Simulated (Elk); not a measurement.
**Optical spectrum of BAs, level by level**

Aim: to see which settings the spectrum of BAs depends on, and what each costs.

Program: Elk 11.2.3 (patched build). Level of theory: DFT, LDA, all-electron APW+lo, Dirac cores, scalar-relativistic bands, independent-particle optical response without local fields. Results are calculated unless marked as measured.

## 1. Set-up

Symmetry: F-43m, No. 216, cubic system. The conventional cell has a = 4.777 Å, b = 4.777 Å, c = 4.777 Å, α = 90.00°, β = 90.00°, γ = 90.00°. As has 4 B at 2.07 Å nearest. Nearest to B lie 4 As at 2.07 Å. Farther neighbours are not listed.

As a file:

```cif
data_structure
_symmetry_space_group_name_H-M 'P 1'
_symmetry_Int_Tables_number 1
_cell_length_a 3.3778
_cell_length_b 3.3778
_cell_length_c 3.3778
_cell_angle_alpha 60.000
_cell_angle_beta 60.000
_cell_angle_gamma 60.000
_cell_volume 27.25
loop_
_atom_site_label
_atom_site_type_symbol
_atom_site_fract_x
_atom_site_fract_y
_atom_site_fract_z
_atom_site_occupancy
As1 As 0.75000 0.75000 0.75000 1
B2 B 0.00000 0.00000 0.00000 1
```

## 2. Ground state

The self-consistent density comes first; it also tells whether there is a gap, which decides the occupations and the need for a Drude term.

This step: DFT, LDA, all-electron APW+lo, Dirac cores, scalar-relativistic bands, ground state (Elk 11.2.3 (patched build)).

elk.in reads:

```
tasks
  0
  120

xctype
  3

nempty
  12

lorbcnd
  .true.

rgkmax
  7.0

swidth
  0.0018375

maxscl
  100

epsengy
  1e-05

sppath
  './'

avec
  0.000000000000 4.513610848669 4.513610848669
  4.513610848669 0.000000000000 4.513610848669
  4.513610848669 4.513610848669 0.000000000000

atoms
  2
  'As.in'
  1
  0.750000000000 0.750000000000 0.750000000000   0.000 0.000 0.000
  'B.in'
  1
  0.000000000000 0.000000000000 0.000000000000   0.000 0.000 0.000

ngridk
  11 11 11
```

The run is started by

```console
OMP_NUM_THREADS=4 elk
```

Numbers of over 12 decimals in the logs are rounded to 6 here.

The program printed:

```text
┌─────────────────────────┐
│ Elk code version 11.2.3 │
└─────────────────────────┘

All units are atomic (Hartree, Bohr, etc.)

┌─────────────────────────────────────────────────┐
│ Ground-state run starting from atomic densities │
└─────────────────────────────────────────────────┘

Lattice vectors :
   0.000000000       4.513610849       4.513610849
   4.513610849       0.000000000       4.513610849
   4.513610849       4.513610849       0.000000000

Reciprocal lattice vectors :
 -0.6960264761      0.6960264761      0.6960264761
[...]
species : 1 (As)
   atom 1                    :    31.16876837     (  0.4809187480E-03)
  species : 2 (B)
   atom 1                    :    3.616714749     (  0.2000162152E-03)
 total in muffin-tins        :    34.78548312
 total calculated charge     :    37.99966077
 total charge                :    38.00000000
 error                       :   0.3392325554E-03

┌──────────────────────────────┐
│ Self-consistent loop stopped │
└──────────────────────────────┘

Warning : core states of species 1 leak from the muffin-tin :   0.4809187480E-03

Warning : core states of species 2 leak from the muffin-tin :   0.2000162152E-03

Wrote STATE.OUT
[key lines of the parts left out:]
total energy                :     -2282.6971747713
```

The job ended after 15 s (4 threads of Arm Neoverse V1, shared host; peak memory 0.08 GiB; 53 s of CPU time).

Numbers from this step:

* total energy: -2283 Ha
* Fermi energy: 8.196 eV
* DOS at the Fermi level: 2.78e-6 states/eV/cell
* gap on the k-mesh: 1.165 eV
* direct gap on the mesh: 3.257 eV

There is a gap, 1.16 eV on this mesh (points off the mesh can give less), so no carriers' term is needed.

## 3. Independent particles

The spectrum is a sum over vertical transitions between filled and empty bands at the fixed density, so many empty bands are needed.

This step: DFT, LDA, all-electron APW+lo, Dirac cores, scalar-relativistic bands, independent-particle optical response without local fields (Elk 11.2.3 (patched build)).

Edit elk.in of step 2 so:

```diff
@@ -1,4 +1,6 @@
 tasks
-  0
-  120
+  121
+
+optcomp
+  1 1
 
@@ -17,9 +19,7 @@
 swidth
-  0.0018375
+  0.0055124
 
-maxscl
-  100
-
-epsengy
-  1e-05
+wplot
+  400 100 0
+  0.0 0.58799
```

The run is started by

```console
OMP_NUM_THREADS=4 elk
```

The program printed:

```text
┌─────────────────────────────────┐
│ Elk code version 11.2.3 started │
└─────────────────────────────────┘

┌────────────────────┐
│ Current task : 121 │
└────────────────────┘
Info(checkmt): changed muffin-tin radius of species 1 (As) from   2.4000 to   2.2051
Info(checkmt): changed muffin-tin radius of species 2 (B) from   1.8000 to   1.6538

Info(findsymcrys): atomic basis shift (lattice) :
  0.2500000000      0.2500000000      0.2500000000
See GEOMETRY.OUT for new atomic positions

Info(dielectric):
 dielectric tensor written to EPSILON_ij.OUT
 optical conductivity written to SIGMA_ij.OUT
 for components
  i = 1, j = 1

┌──────────────────┐
│ Elk code stopped │
└──────────────────┘
```

Run time: 1.4 s. Hardware: 4 threads; peak memory 0.04 GiB; 5.4 s of CPU time.

Read-outs, printed or worked out from the files:

```
electronic dielectric constant ε∞, mean over x, y and z (by symmetry where fewer were run) : 10.23
main peak of Im epsilon, first axis                                                        : 5.465 eV
```

The Im ε, E ∥ x has structure finer than the step of the table below, so its rows give means over 0.5 eV, whole bins alone (the curve runs from 0 to 16.0 eV). Peaks (eV: height): 5.48: 32.3, 6.60: 22.6.

Values under the direct gap are tails of Lorentzian lines. Im ε, E ∥ x against photon energy; means over each step:

```tsv
photon energy (eV)	Im ε, E ∥ x
0.5	0.0500
1.0	0.107
1.5	0.182
2.0	0.297
2.5	0.517
3.0	1.32
3.5	4.70
4.0	10.7
4.5	13.3
5.0	19.8
5.5	27.4
6.0	15.7
6.5	18.6
7.0	13.2
7.5	7.74
8.0	4.63
8.5	3.60
9.0	3.59
9.5	3.88
10.0	2.72
10.5	1.85
11.0	1.49
11.5	1.35
12.0	1.68
12.5	1.26
13.0	1.11
13.5	1.02
14.0	0.973
14.5	0.925
15.0	0.738
15.5	0.576
```

## 4. RPA with local fields

Local fields let the induced charge screen the field inside the cell, which as a rule lowers ε, most along directions where the density is uneven.

This step: DFT, LDA, all-electron APW+lo, Dirac cores, scalar-relativistic bands, RPA, optical limit (Elk 11.2.3 (patched build)).

Edit elk.in of step 3 so:

```diff
@@ -1,3 +1,9 @@
 tasks
-  121
+  320
+
+fxctype
+  1
+
+gmaxrf
+  2.0
```

The run is started by

```console
OMP_NUM_THREADS=4 elk
```

The program printed:

```text
┌─────────────────────────────────┐
│ Elk code version 11.2.3 started │
└─────────────────────────────────┘

┌────────────────────┐
│ Current task : 320 │
└────────────────────┘
Info(checkmt): changed muffin-tin radius of species 1 (As) from   2.4000 to   2.2051
Info(checkmt): changed muffin-tin radius of species 2 (B) from   1.8000 to   1.6538

Info(findsymcrys): atomic basis shift (lattice) :
  0.2500000000      0.2500000000      0.2500000000
See GEOMETRY.OUT for new atomic positions

Info(tddftlr):
 Dielectric tensor written to EPSILON_TDDFT_ij.OUT
 Inverse written to EPSINV_TDDFT_ij.OUT
 Macroscopic part written to EPSM_TDDFT_ij.OUT
 for components
  i = 1, j = 1

 Faraday angle parameters Δδ and Δβ written to FARADAY.OUT
 MOKE Kerr angle written to KERR_TDDFT.OUT
 Magnetic linear dichroism (MLD) spectrum written to MLD.OUT

 Note that the q-vector is zero and therefore the head of the
 tensor is a 3 × 3 matrix and the wings are 3 × ngrf matrices

┌──────────────────┐
│ Elk code stopped │
└──────────────────┘
```

Run time: 91 s. Hardware: 4 threads; peak memory 0.05 GiB.

Read-outs, printed or worked out from the files:

- electronic dielectric constant ε∞, mean over x, y and z (by symmetry where fewer were run): 9.587
- main peak of Im epsilon, first axis: 5.488 eV

The runs together. The Im ε by photon energy; read off at these points:

```tsv
photon energy (eV)	base run	RPA with local fields
0.00	0	-
0.50	0.0497	0.0454
1.00	0.106	0.0972
1.50	0.181	0.165
2.00	0.293	0.267
2.50	0.504	0.459
3.00	1.16	1.06
3.50	4.60	4.21
4.00	10.5	9.58
4.50	13.2	12.0
5.00	21.4	18.4
5.50	31.7	29.4
6.00	16.0	15.3
6.50	20.3	17.3
6.60	22.6	20.5
6.64	22.3	20.9
7.00	13.2	13.4
7.50	7.56	7.78
8.00	4.32	4.37
8.50	3.54	3.50
9.00	3.56	3.39
9.50	3.90	4.07
10.00	2.88	3.07
10.50	1.87	2.02
11.00	1.51	1.48
11.50	1.25	1.25
12.00	1.73	1.73
12.50	1.22	1.26
13.00	1.08	1.08
13.50	1.00	1.03
14.00	0.998	0.980
14.50	0.967	0.983
15.00	0.780	0.795
15.50	0.605	0.642
```

ε∞ goes from 10.2 to 9.59 and the main peak goes from 5.47 to 5.49 eV, at 6.6 times the base run's time with the bands' step included (this step alone took 91 s, against 1.4 s).

## 5. Bootstrap kernel

The bootstrap kernel takes its long-range strength from the dielectric function itself, with no typed parameter.

This step: DFT, LDA, all-electron APW+lo, Dirac cores, scalar-relativistic bands, linear-response TDDFT with the bootstrap kernel, optical limit (Elk 11.2.3 (patched build)).

Edit elk.in of step 4 so:

```diff
@@ -4,3 +4,3 @@
 fxctype
-  1
+  210
```

The run is started by

```console
OMP_NUM_THREADS=4 elk
```

The program printed:

```text
┌─────────────────────────────────┐
│ Elk code version 11.2.3 started │
└─────────────────────────────────┘

┌────────────────────┐
│ Current task : 320 │
└────────────────────┘
Info(checkmt): changed muffin-tin radius of species 1 (As) from   2.4000 to   2.2051
Info(checkmt): changed muffin-tin radius of species 2 (B) from   1.8000 to   1.6538

Info(findsymcrys): atomic basis shift (lattice) :
  0.2500000000      0.2500000000      0.2500000000
See GEOMETRY.OUT for new atomic positions
Info(tddftlr): done 10 bootstrap iterations
 head of matrix v⁻¹⸍² f_xc v⁻¹⸍² :   0.8923606424E-01
  multiplied by -4π gives α :   -1.121373455

Info(tddftlr):
 Dielectric tensor written to EPSILON_TDDFT_ij.OUT
 Inverse written to EPSINV_TDDFT_ij.OUT
 Macroscopic part written to EPSM_TDDFT_ij.OUT
 for components
  i = 1, j = 1

 Faraday angle parameters Δδ and Δβ written to FARADAY.OUT
 MOKE Kerr angle written to KERR_TDDFT.OUT
 Magnetic linear dichroism (MLD) spectrum written to MLD.OUT

 Note that the q-vector is zero and therefore the head of the
 tensor is a 3 × 3 matrix and the wings are 3 × ngrf matrices

┌──────────────────┐
│ Elk code stopped │
└──────────────────┘
```

Run time: 91 s. Hardware: 4 threads; peak memory 0.05 GiB.

This step gave:

| Quantity | Value |
| --- | --- |
| electronic dielectric constant ε∞, mean over x, y and z (by symmetry where fewer were run) | 10.38 |
| main peak of Im epsilon, first axis | 5.381 eV |

The Im ε has structure finer than the step of the table below, so its rows give means over 0.5 eV, whole bins alone (the curve runs from 0.0400 to 16.0 eV). Peaks (eV: height): RPA with local fields 5.48: 29.5, 6.64: 20.9; bootstrap kernel 5.40: 30.1, 6.60: 19.2.

The runs together. The Im ε by photon energy; means over each step:

```tsv
photon energy (eV)	RPA with local fields	bootstrap kernel
0.5	0.0457	0.0546
1.0	0.0979	0.118
1.5	0.166	0.202
2.0	0.271	0.334
2.5	0.472	0.598
3.0	1.21	1.62
3.5	4.30	6.11
4.0	9.68	13.3
4.5	12.0	15.6
5.0	17.0	22.2
5.5	25.1	25.2
6.0	14.9	13.6
6.5	16.7	15.9
7.0	13.5	11.3
7.5	8.07	6.78
8.0	4.71	4.10
8.5	3.55	3.20
9.0	3.39	3.16
9.5	3.96	3.65
10.0	2.90	2.67
10.5	1.98	1.84
11.0	1.49	1.40
11.5	1.32	1.26
12.0	1.67	1.60
12.5	1.30	1.24
13.0	1.10	1.06
13.5	1.03	0.991
14.0	0.962	0.932
14.5	0.937	0.908
15.0	0.766	0.743
15.5	0.603	0.586
```

Against “RPA with local fields”: ε∞ goes from 9.59 to 10.4 and the main peak goes from 5.49 to 5.38 eV, at about the same cost with the bands' step included (this step alone took 91 s, against 91 s).

## 6. Ground state with PBE

The potential changes, so the ground state is converged anew from the last density.

This step: DFT, PBE, all-electron APW+lo, Dirac cores, scalar-relativistic bands, ground state (Elk 11.2.3 (patched build)).

Edit elk.in of step 5 so:

```diff
@@ -1,15 +1,7 @@
 tasks
-  320
-
-fxctype
-  210
-
-gmaxrf
-  2.0
-
-optcomp
-  1 1
+  1
+  120
 
 xctype
-  3
+  20
 
@@ -25,7 +17,9 @@
 swidth
-  0.0055124
+  0.0018375
 
-wplot
-  400 100 0
-  0.0 0.58799
+maxscl
+  100
+
+epsengy
+  1e-05
```

The run is started by

```console
OMP_NUM_THREADS=4 elk
```

The program printed:

```text
          :     -2763.8615276287
 xc potential                :     -113.06358529285
 exchange                    :     -86.085384492612
 correlation                 :     -1.802353
 electron entropic           :    -0.32969185575894E-08
 total energy                :     -2284.9894237000

Density of states at Fermi energy :   0.7537672597E-04
 (states/Hartree/unit cell)

Estimated indirect band gap :   0.4281460608E-01
 from k-point 1 to k-point 39
Estimated direct band gap   :   0.1197174048
 at k-point 1

Charges :
[...]
species : 1 (As)
   atom 1                    :    31.14783676     (  0.4734183627E-03)
  species : 2 (B)
   atom 1                    :    3.624728901     (  0.1879675749E-03)
 total in muffin-tins        :    34.77256566
 total calculated charge     :    37.99967306
 total charge                :    38.00000000
 error                       :   0.3269449038E-03

┌──────────────────────────────┐
│ Self-consistent loop stopped │
└──────────────────────────────┘

Warning : core states of species 1 leak from the muffin-tin :   0.4734183627E-03

Warning : core states of species 2 leak from the muffin-tin :   0.1879675749E-03

Wrote STATE.OUT
[key lines of the parts left out:]
total energy                :     -2285.9474242003
```

It took 16 s on 4 threads; peak memory 0.08 GiB.

Numbers from this step:

| Property | Result |
| --- | --- |
| total energy | -2286 Ha |
| Fermi energy | 8.507 eV |
| DOS at the Fermi level | 1.62e-6 states/eV/cell |
| gap on the k-mesh | 1.217 eV |
| direct gap on the mesh | 3.281 eV |

With PBE the gap on the mesh is 1.22 eV, against 1.16 eV in the first ground state.

## 7. Functional PBE

Another local or semilocal functional on the same cell shows how much of the result is the choice of functional.

This step: DFT, PBE, all-electron APW+lo, Dirac cores, scalar-relativistic bands, independent-particle optical response without local fields (Elk 11.2.3 (patched build)).

Edit elk.in of step 6 so:

```diff
@@ -1,4 +1,6 @@
 tasks
-  1
-  120
+  121
+
+optcomp
+  1 1
 
@@ -17,9 +19,7 @@
 swidth
-  0.0018375
+  0.0055124
 
-maxscl
-  100
-
-epsengy
-  1e-05
+wplot
+  400 100 0
+  0.0 0.58799
```

The run is started by

```console
OMP_NUM_THREADS=4 elk
```

The program printed:

```text
┌─────────────────────────────────┐
│ Elk code version 11.2.3 started │
└─────────────────────────────────┘

Info(readinput): the functional depends on the density's gradient
 muffin-tin radial points multiplied by    2.00000
 (not where nrmtscf is given)

┌────────────────────┐
│ Current task : 121 │
└────────────────────┘
Info(checkmt): changed muffin-tin radius of species 1 (As) from   2.4000 to   2.2051
Info(checkmt): changed muffin-tin radius of species 2 (B) from   1.8000 to   1.6538

Info(findsymcrys): atomic basis shift (lattice) :
  0.2500000000      0.2500000000      0.2500000000
See GEOMETRY.OUT for new atomic positions

Info(dielectric):
 dielectric tensor written to EPSILON_ij.OUT
 optical conductivity written to SIGMA_ij.OUT
 for components
  i = 1, j = 1

┌──────────────────┐
│ Elk code stopped │
└──────────────────┘
```

It took 1.4 s on 4 threads; peak memory 0.04 GiB; 5.6 s of CPU time.

This step gave:

| Property | Result |
| --- | --- |
| electronic dielectric constant ε∞, mean over x, y and z (by symmetry where fewer were run) | 10.09 |
| main peak of Im epsilon, first axis | 5.528 eV |

The Im ε has structure finer than the step of the table below, so its rows give means over 0.5 eV, whole bins alone (the curve runs from 0 to 16.0 eV). Peaks (eV: height): base run 5.48: 32.3, 6.60: 22.6; functional PBE 5.52: 31.8, 6.64: 22.1.

The runs together. The Im ε by photon energy; means over each step:

```tsv
photon energy (eV)	base run	functional PBE
0.5	0.0500	0.0482
1.0	0.107	0.103
1.5	0.182	0.175
2.0	0.297	0.283
2.5	0.517	0.488
3.0	1.32	1.20
3.5	4.70	4.22
4.0	10.7	10.1
4.5	13.3	13.1
5.0	19.8	18.4
5.5	27.4	27.6
6.0	15.7	16.3
6.5	18.6	17.8
7.0	13.2	14.0
7.5	7.74	8.10
8.0	4.63	4.77
8.5	3.60	3.71
9.0	3.59	3.45
9.5	3.88	4.02
10.0	2.72	2.79
10.5	1.85	1.94
11.0	1.49	1.52
11.5	1.35	1.34
12.0	1.68	1.69
12.5	1.26	1.32
13.0	1.11	1.12
13.5	1.02	1.04
14.0	0.973	0.966
14.5	0.925	0.905
15.0	0.738	0.771
15.5	0.576	0.591
```

ε∞ goes from 10.2 to 10.1 and the main peak goes from 5.47 to 5.53 eV, at about the same cost with the bands' step included (this step alone took 1.4 s, against 1.4 s).

## 8. Ground state with TB-mBJ

This step: DFT, mBJ, all-electron APW+lo, Dirac cores, scalar-relativistic bands, ground state (Elk 11.2.3 (patched build)).

Edit elk.in of step 7 so:

```diff
@@ -1,9 +1,10 @@
 tasks
-  121
-
-optcomp
-  1 1
+  1
+  120
 
 xctype
-  20
+  100 208 12
+
+metagga
+  .true.
 
@@ -19,7 +20,9 @@
 swidth
-  0.0055124
+  0.0018375
 
-wplot
-  400 100 0
-  0.0 0.58799
+maxscl
+  100
+
+epsengy
+  1e-05
```

The run is started by

```console
OMP_NUM_THREADS=4 elk
```

The program printed:

```text
0000
 correlation                 :      0.000000
 electron entropic           :    -0.19244808841716E-08
 total energy                :     -2195.7992387655

Density of states at Fermi energy :   0.4216368969E-04
 (states/Hartree/unit cell)

Estimated indirect band gap :   0.4486515237E-01
 from k-point 1 to k-point 39
Estimated direct band gap   :   0.1207101617
 at k-point 1

Charges :
 core                        :    20.00000000
 valence                     :    18.00000000
 interstitial                :    3.227591762
[...]
species : 2 (B)
   atom 1                    :    3.590493969     (  0.1533867181E-03)
 total in muffin-tins        :    34.75013881
 total calculated charge     :    37.99994346
 total charge                :    38.00000000
 error                       :   0.5654377509E-04

Tran-Blaha '09 constant c :    1.209693757

┌──────────────────────────────┐
│ Self-consistent loop stopped │
└──────────────────────────────┘

Warning : core states of species 1 leak from the muffin-tin :   0.4325355792E-03

Warning : core states of species 2 leak from the muffin-tin :   0.1533867181E-03

Wrote STATE.OUT
[key lines of the parts left out:]
total energy                :     -2197.8066581209
```

Run time: 37 s. Hardware: 4 threads; peak memory 0.14 GiB; 2.2 min of CPU time.

Read-outs, printed or worked out from the files:

| Property | Result |
| --- | --- |
| Fermi energy | 8.658 eV |
| DOS at the Fermi level | 5.52e-9 states/eV/cell |
| gap on the k-mesh | 1.795 eV |
| direct gap on the mesh | 3.831 eV |

With TB-mBJ the gap on the mesh is 1.79 eV, against 1.16 eV in the first ground state.

## 9. Functional TB-mBJ

The TB-mBJ potential is a meta-GGA potential fitted to gaps; it has no energy functional, so it serves for bands and spectra only.

This step: DFT, mBJ, all-electron APW+lo, Dirac cores, scalar-relativistic bands, independent-particle optical response without local fields (Elk 11.2.3 (patched build)).

Edit elk.in of step 8 so:

```diff
@@ -1,4 +1,6 @@
 tasks
-  1
-  120
+  121
+
+optcomp
+  1 1
 
@@ -20,9 +22,7 @@
 swidth
-  0.0018375
+  0.0055124
 
-maxscl
-  100
-
-epsengy
-  1e-05
+wplot
+  400 100 0
+  0.0 0.58799
```

The run is started by

```console
OMP_NUM_THREADS=4 elk
```

The program printed:

```text
┌─────────────────────────────────┐
│ Elk code version 11.2.3 started │
└─────────────────────────────────┘

Info(readinput): parameters set by metagga option
 lmaxi : 2
 gmaxvr :    16.00000000
 nrmtscf :    3.000000000
 msmgmt : 4
 epspot :    1000000.000
 epsengy :   0.1000000000E-05
 rminall :   0.1000000000E-04

┌────────────────────┐
│ Current task : 121 │
└────────────────────┘
Info(checkmt): changed muffin-tin radius of species 1 (As) from   2.4000 to   2.2051
Info(checkmt): changed muffin-tin radius of species 2 (B) from   1.8000 to   1.6538

Info(findsymcrys): atomic basis shift (lattice) :
  0.2500000000      0.2500000000      0.2500000000
See GEOMETRY.OUT for new atomic positions

Info(dielectric):
 dielectric tensor written to EPSILON_ij.OUT
 optical conductivity written to SIGMA_ij.OUT
 for components
  i = 1, j = 1

┌──────────────────┐
│ Elk code stopped │
└──────────────────┘
```

Wall time 1.5 s (4 threads); peak memory 0.04 GiB; 6 s of CPU time.

This step gave:

| Item | Value |
| --- | --- |
| electronic dielectric constant ε∞, mean over x, y and z (by symmetry where fewer were run) | 8.560 |
| main peak of Im epsilon, first axis | 5.992 eV |

TB-mBJ gaps from this build of Elk lie 0.1 to 0.25 eV off published all-electron values in test cases.

The Im ε has structure finer than the step of the table below, so its rows give means over 0.5 eV, whole bins alone (the curve runs from 0 to 16.0 eV). Peaks (eV: height): base run 5.48: 32.3, 6.60: 22.6; functional TB-mBJ 6.00: 28.8, 7.12: 21.5.

The runs together. Table of Im ε by photon energy; means over each step:

```tsv
photon energy (eV)	base run	functional TB-mBJ
0.5	0.0500	0.0314
1.0	0.107	0.0661
1.5	0.182	0.108
2.0	0.297	0.166
2.5	0.517	0.253
3.0	1.32	0.415
3.5	4.70	0.909
4.0	10.7	3.12
4.5	13.3	7.98
5.0	19.8	11.5
5.5	27.4	16.8
6.0	15.7	24.8
6.5	18.6	15.1
7.0	13.2	18.1
7.5	7.74	12.2
8.0	4.63	7.49
8.5	3.60	4.53
9.0	3.59	3.67
9.5	3.88	3.83
10.0	2.72	3.90
10.5	1.85	2.89
11.0	1.49	2.02
11.5	1.35	1.47
12.0	1.68	1.48
12.5	1.26	1.75
13.0	1.11	1.31
13.5	1.02	1.17
14.0	0.973	1.08
14.5	0.925	0.817
15.0	0.738	0.852
15.5	0.576	0.801
```

ε∞ goes from 10.2 to 8.56 and the main peak goes from 5.47 to 5.99 eV, at 2.4 times the base run's time with the bands' step included (this step alone took 1.5 s, against 1.4 s).

(Part 1 of 2 ends here.)

[Machine, clock and banner lines and Python warnings are left out of the logs.]

[Logs are printed without paths, hosts, clocks, repeated set-up lines and the standing remarks that a program may print on its own settings, such as how far it seeks lower states.]

[Hosts, paths, dates, database ids (printed as entryN), source tags and the programs' standing remarks are cut or masked in the printed files.]
